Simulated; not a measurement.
# Be (Im-3m, 1 atom in the cell): phonons up a ladder of methods, part 3 of 3

Which level is worth its cost for the vibrations of Be (Im-3m, 1 atom in the cell)?

DFT PBEsol, scalar-relativistic, plane waves, PAW (the session's first sound run).

So far, highest frequency on the path or at a solved wavevector (cm⁻¹): step 4 (phonons at this level, cutoff 420 eV, level PBEsol, PAW) 678; step 6 (phonons at this level, cutoff 420 eV, level LDA, PAW) 696; step 8 (phonons at this level, cutoff 1197.3 eV, level PBEsol, PseudoDojo NC) 677.

This is not the structure that Be takes at ambient pressure and room temperature (hexagonal, No. 194); it is a model or a phase of other conditions.

## (10) Phonons at this level, cutoff 1197.3 eV, level LDA, NC

Level of this step: DFT LDA, scalar-relativistic, plane waves, norm-conserving pseudopotentials.

Phonons at this level's own cell.

input.yaml reads:

```yaml
crystal:
  lattice:
    - [-1.2315810873, 1.2315810873, 1.2315810873]
    - [1.2315810873, -1.2315810873, 1.2315810873]
    - [1.2315810873, 1.2315810873, -1.2315810873]
  atoms:
    - { symbol: Be, position: [0.0, 0.0, 0.0] }
kpoints:
  mp_grid: { grid: [20, 20, 20] }
hamiltonian:
  xc: lda
  pseudopotentials: { kind: nc }
scf:
  occupations: { method: methfessel_paxton, width: 0.15 }
output:
  eigenvalues: true
phonons:
  method: dfpt
  qmesh: [4, 4, 4]
  temperatures: { t_max: 1000, t_step: 50 }
  qpath:
    path:
      - [[0.0, 0.0, 0.0], [0.5, -0.5, 0.5], [0.0, 0.0, 0.5], [0.0, 0.0, 0.0], [0.25, 0.25, 0.25], [0.5, -0.5, 0.5]]
      - [[0.25, 0.25, 0.25], [0.0, 0.0, 0.5]]
    npoints: 10
```

The run is started by

```bash
$ dft run input.yaml --threads 4 --pin off --max-ram 7168MiB --backend cpu --events-out ev --progress --plain --runs-dir out
```

Numbers of over 12 decimals in the logs are rounded to 6 here.

The log of the run:

```text
[...]
Crystal: 1 atoms, lattice volume = 7.472 Å³
Basis set: ecut = 1197.300995 eV, 683 PW (Γ), exchange–correlation on 50×50×50 points (8 copies of the dense FFT grid, shifted against one another)
Bands: 6, of which v1, the nominal top of the filled ones, is band 2 counted from 1 (1 counted from 0)
Symmetry: 48 space group operations
k-points: 256 of 8000
[...]
E sigma→0 (E₀):  -376.237875 eV
Entropy (-TS):   -0.000306 eV (-0.306 meV/atom)
Fermi energy:    10.023112 eV
[...]
--- Band table (eV; the first three rows and the last of 256) ---
[...]
ASR residual: 1.431e-5 → 0.000e0 eV/Å²; symmetrization residual: 3.388e-21 eV/Å²
  ASR residual per site (eV/Å²): 1.43e-5
  Γ frequencies (cm⁻¹): 0.00 0.00 0.00
--- Phonons (arbitrary-q DFPT): 8 irreducible q on the 4×4×4 mesh ---
[...]
interpolated dispersion: 62 rows × 3 modes
[...]
[key lines of the parts left out:]
SCF converged after 6 iterations
Free energy (F): -376.237952 eV
```

Run time: 64 s. Hardware: 4 threads of AMD EPYC 9R14 (Zen 4), shared host; peak memory 3.2 GiB.

The highest frequency on the path or at a solved wavevector is 696.0 cm⁻¹, +17.8 cm⁻¹ against the base run, at a volume -3.5 % from the base. Acoustic zeros apart, the lowest mode solved is imaginary, 92.7i cm⁻¹, so the energy falls along it.

## (11) Comparing the runs

Times are for 4 threads of AMD EPYC 9R14 (Zen 4), shared host. The runs compared:

```
no.                  level  highest frequency on the path or at a solved wavevector (cm⁻¹)  volume per atom (Å³)  lowest mode on the q mesh (acoustic modes at Γ apart) (cm⁻¹)  time  memory (GiB)
  1            PBEsol, PAW                                                           678.2                 7.744                                                        -104.4  32 s           1.1
  2               LDA, PAW                                                             696                 7.458                                                        -92.67  31 s           1.0
  3  PBEsol, PseudoDojo NC                                                           677.1                 7.787                                                        -105.8  69 s           3.3
  4                LDA, NC                                                             696                 7.472                                                        -92.74  64 s           3.2
```

The runs together. Phonon density of states against wavenumber; read off at these points; values in 1/cm⁻¹/cell:

```
wavenumber (cm⁻¹)  PBEsol, PAW  LDA, PAW  PBEsol, PseudoDojo NC  LDA, NC
           -100.0       7.5e-5         -                 9.5e-5        -
            -50.0       1.8e-4    1.2e-4                 1.8e-4   1.2e-4
              0.0       1.8e-4    1.3e-4                 1.8e-4   1.3e-4
             50.0       3.2e-4    2.7e-4                 3.3e-4   2.7e-4
            100.0      0.00128   0.00104                 0.0013  0.00104
            150.0      0.00203   0.00195                0.00203  0.00196
            200.0      0.00266   0.00258                0.00266  0.00258
            250.0      0.00302   0.00298                0.00303  0.00299
            300.0      0.00319   0.00313                0.00319  0.00313
            350.0      0.00353   0.00341                0.00354  0.00341
            400.0      0.00369   0.00356                0.00369  0.00356
            450.0      0.00445   0.00413                0.00447  0.00413
            500.0      0.00529   0.00496                0.00532  0.00496
            550.0      0.00655   0.00597                0.00660  0.00597
            600.0      0.00932   0.00803                0.00932  0.00804
            650.0       0.0139   0.00939                 0.0147  0.00937
            665.0       0.0237    0.0124                 0.0228   0.0124
```

## (12) The ladder

All rungs together, with their cost.

Cost is the CPU time of the rung's last relaxation and its phonon run. Ladder, by row:

```
                level  volume (Å³/atom)  gap on mesh (eV)  highest optical mode at Γ (cm⁻¹)  lowest solved mode, acoustic zeros apart (cm⁻¹)  highest frequency (cm⁻¹)  zero-point energy (eV/cell)  mean ε∞  core-minutes
          PBEsol, PAW             7.744                 0                                 –                                           -104.4                     678.2                            –        –           1.4
             LDA, PAW             7.458                 0                                 –                                            -92.7                       696                            –        –           1.4
PBEsol, PseudoDojo NC             7.787                 0                                 –                                           -105.8                     677.1                            –        –           3.2
              LDA, NC             7.472                 0                                 –                                            -92.7                       696                            –        –             3
```

## (13) Summary of results

- highest frequency on the path or at a solved wavevector, PBEsol, PAW: 678 cm⁻¹
- highest frequency on the path or at a solved wavevector, LDA, PAW: 696 cm⁻¹
- highest frequency on the path or at a solved wavevector, PBEsol, PseudoDojo NC: 677 cm⁻¹
- highest frequency on the path or at a solved wavevector, LDA, NC: 696 cm⁻¹

In words: Across the rungs the highest frequency on the path or at a solved wavevector spans 677 cm⁻¹ (PBEsol, PseudoDojo NC) to 696 cm⁻¹ (LDA, PAW), a spread of 2.8 % of the base value, while the cell spans 7.46 (LDA, PAW) to 7.79 Å³/atom (PBEsol, PseudoDojo NC). The structure has imaginary modes at every level. The phonon runs cost from 79 s (LDA, PAW) to 3 min (PBEsol, PseudoDojo NC) of CPU time. With no gap, or one that is small against the smearing, the frequencies hang on the k mesh and the smearing, most of all near Kohn anomalies. A phonon run warned that its eigensolver left some bands unconverged in a pass. These are harmonic frequencies at zero temperature: anharmonic shifts, linewidths and thermal expansion are left out.

[Logs are printed without paths, hosts, clocks, repeated set-up lines and the standing remarks that a program may print on its own settings, such as how far it seeks lower states.]

[Hosts, paths, dates, database ids (printed as entryN), source tags and the programs' standing remarks are cut or masked in the printed files.]
